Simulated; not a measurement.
**LiMnF4: the spin model worked by hand**

The couplings of LiMnF4 come from one DFT run. What ordering temperature do they give in mean field, and can the program's values be reproduced by hand?

Program: an electronic-structure code. Level of theory: PBE with U = 4 eV on Mn d; plane-wave spin-polarised DFT, collinear, default PAW files, exchange couplings from one run's states. Results are calculated unless marked as measured.

In doubt: couplings from runs with rigid moments are approximate, which bears on exchange couplings and what follows from them.

### 1. Set-up

Symmetry: Cmmm, No. 65, orthorhombic system. The conventional cell has a = 6.231 Å, b = 6.507 Å, c = 3.107 Å, α = 90.00°, β = 90.00°, γ = 90.00°. Li has 6 F at 1.98 to 2.03 Å nearest. Mn has 6 F at 1.81 to 2.01 Å nearest. F has 1 Li at 1.98 Å and 2 Mn at 2.01 Å nearest. Nearest to F lie 1 Mn at 1.81 Å and 2 Li at 2.03 Å. Farther neighbours and most contacts between anions are not listed.

### 2. Given

Input file input.yaml:

```yaml
crystal:
  lattice:
    - [3.11572678, -3.25370924, 0.0]
    - [6.23145356, 6.50741848, 0.0]
    - [0.0, 0.0, 3.10680929]
  atoms:
    - { symbol: Li, position: [0.0, 0.0, 0.0] }
    - { symbol: Li, position: [0.0, 0.5, 0.0] }
    - { symbol: Mn, position: [0.5, 0.25, 0.5], spin: 3.2 }
    - { symbol: Mn, position: [0.5, 0.75, 0.5], spin: -3.2 }
    - { symbol: F, position: [0.69640434, 0.15179783, 0.0] }
    - { symbol: F, position: [0.69640434, 0.65179783, 0.0] }
    - { symbol: F, position: [0.30359566, 0.34820217, 0.0] }
    - { symbol: F, position: [0.30359566, 0.84820217, 0.0] }
    - { symbol: F, position: [0.20888689, 0.104443445, 0.5] }
    - { symbol: F, position: [0.20888689, 0.604443445, 0.5] }
    - { symbol: F, position: [0.79111311, 0.395556555, 0.5] }
    - { symbol: F, position: [0.79111311, 0.895556555, 0.5] }
magnetization:
  spin_polarized: true
kpoints:
  mp_grid: { grid: [6, 3, 8] }
  band_path:
    path:
      - [0.0, 0.0, 0.0]
      - [0.0, 0.0, -0.5]
      - [0.0, 0.5, -0.5]
      - [0.0, 0.5, 0.0]
      - [0.0, 0.0, 0.0]
      - [-0.5, 0.5, 0.0]
      - [-0.5, 0.5, -0.5]
    npoints: 11
hamiltonian:
  xc: pbe
  hubbard:
    sites: [{ species: Mn, l: d, u_eff: 4.0, starting_ns: occupation_matrices }]
    projectors: ortho-atomic
scf:
  occupations: { method: fermi_dirac, width: 0.02 }
  lower_state_search: "off"
output:
  write_bands: true
  eigenstates:
    nscf_kmesh: { grid: [6, 3, 8] }
    top_band: c92
    exchange_couplings: { magnetic: [{ species: Mn }], moments: constrained }
checkpoint:
  read: ground.run
```

Launch:

```sh
$ dft run input.yaml --threads 4 --pin off --max-ram 8192MiB --backend cpu --events-out ev --progress --plain --runs-dir out
```

Numbers of over 12 decimals in the logs are rounded to 6 here.

The program printed:

```text
[...]
k-point 0 ↑: bands = [... 42 lower, 2.2579, 2.4449, 2.5875, 4.2324, 5.9463, 8.0084, 8.2579, 8.4240, ... 12 higher]
  k-point 1 ↑: bands = [... 42 lower, 2.2612, 2.4296, 2.5691, 4.0157, 5.9772, 8.1791, 8.2614, 8.3996, ... 12 higher]
  k-point 2 ↑: bands = [... 42 lower, 2.1182, 2.4560, 2.5589, 3.6306, 6.0165, 8.2716, 8.3313, 8.4864, ... 12 higher]
  k-point 49 ↓: bands = [... 42 lower, 2.1926, 2.2527, 2.6031, 3.4089, 6.2125, 8.1783, 8.2120, 8.4628, ... 12 higher]
Occupation matrices written to <dir>
[key lines of the parts left out:]
SCF converged after 14 iterations
Magnetization: 0.0000 μB (46.0000 up, 46.0000 down)
Free energy (F): -14679.786402 eV
Fermi energy:    4.998132 eV
```

Wall time 3.6 min (4 threads of Intel Xeon Platinum 8559C (Emerald Rapids), shared host); peak memory 1.9 GiB; 14 min of CPU time.

This run about the antiferromagnetic state, at constrained moments, gave the couplings below. The convention is E = −Σ J_ij e_i·e_j over ordered pairs of unit vectors, so every pair counts twice and J > 0 favours parallel moments. The Mn atoms that carry the moments see the same couplings, so one of them stands for all; s is +1 for neighbours whose moment is parallel in this state and −1 for opposed ones.

| distance (Å) | neighbours z | s | J (meV) |
| --- | --- | --- | --- |
| 3.11 | 2 | +1 | 5.13 |
| 4.50 | 2 | +1 | 0.00485 |
| 4.50 | 2 | -1 | -0.0159 |

Shells beyond 4.50 Å are left out: from this cut on the running sum stays, over the next shells, within 2.5 % of the sum out to 11.7 Å, so closeness to the program's value is partly built in; the exercise shows the formula.

### 3. Mean-field temperature

In mean field each spin sees h = 2 J₀ m along its own direction, with J₀ = Σ z s J (the 2 comes from counting each pair twice). For classical unit spins m = coth x − 1/x with x = h/k_BT, which is x/3 for small x, so order sets in at k_BT = 2 J₀/3.

| distance (Å) | z × s × J | term (meV) | running J₀ (meV) | 2 J₀/3k_B (K) |
| --- | --- | --- | --- | --- |
| 3.11 | 2 × (+1) × (5.13) | 10.3 | 10.3 | 79.4 |
| 4.50 | 2 × (+1) × (0.00485) | 0.0097 | 10.3 | 79.5 |
| 4.50 | 2 × (-1) × (-0.0159) | 0.0318 | 10.3 | 79.7 |

With k_B = 0.08617 meV/K: T = 2 × 10.30 / (3 × 0.08617) = 79.7 K. The program, summing all shells, gives 81.2 K.

### 4. Energies of other orders

The energy of a collinear order is −Σ z s J a spin, with the signs s of that order. Summed by program over every pair out to 11.7 Å, against the free energies of self-consistent runs at a smearing of 0.02 eV (meV a magnetic atom, above «antiferro q=(0,1/2,0) +−»; q in fractions of the reciprocal vectors of the smallest cell):

| typed order | from the couplings | self-consistent | largest moment (μB) |
| --- | --- | --- | --- |
| ferro + | 0.519 | 0.446 | 3.25 |
| antiferro q=(1/2,1/2,0) +− | 0.789 | 0.712 | 3.25 |
| antiferro q=(0,1/2,1/2) +− | 20.5 | 15.5 | 3.24 |
| antiferro q=(1/2,1/2,1/2) +− | 21.0 | 15.8 | 3.24 |
| antiferro q=(0,0,1/2) +− | 21.3 | 16.1 | 3.24 |

### 5. What came out

```yaml
j0_from_the_table: 10.3 meV
mean_field_temperature_by_hand: 79.7 K
mean_field_temperature_of_the_program: 81.2 K
```

In words: The table gives J₀ = 10.3 meV and a mean-field temperature of 79.7 K, 1.9 % from the program's value. Summed by distance, the neighbours at 3.11 Å support the order most, with 10.3 meV. The couplings miss the energies of the other orders by up to 33 %; leaving out the last 1 Å of pairs moves the sums by under 0.01 meV. Fluctuations lower the estimate: 13.8 K by Tyablikov, against 81.2 K in mean field.

What this leaves open: In sibling runs with other settings (the kind of rotation and strain; 7 of 7 at rigid moments) this order is in none of them the lowest by its couplings. This exercise is set only for crystals whose listed pairs give the program's mean-field value within 4 %, so that agreement is no test of the method. Temperatures are for classical spins of fixed length. The cell is a computed entry of a database, at its computed volume; whether it is the phase that this substance takes at low temperature was not checked, so the results belong to this structure alone. Left out of this account: 2 Monte Carlo runs that failed a check (kept pairs that miss the full mean field or do not join the spins in all directions, a cold end out of equilibrium, or a doubtful anisotropy). The program's own search for lower states was off in the run that this rests on.

[Logs and program files are shortened in this print: banners, set-up blocks, solver, clock and traceback lines can be left out without a mark of their own.]

[Logs are printed without paths, hosts, clocks, repeated set-up lines and the standing remarks that a program may print on its own settings, such as how far it seeks lower states.]

[Hosts, paths, dates, database ids (printed as entryN), source tags and the programs' standing remarks are cut or masked in the printed files.]

[Where a cell is said to come from a database of computed structures, the database is the Materials Project.]
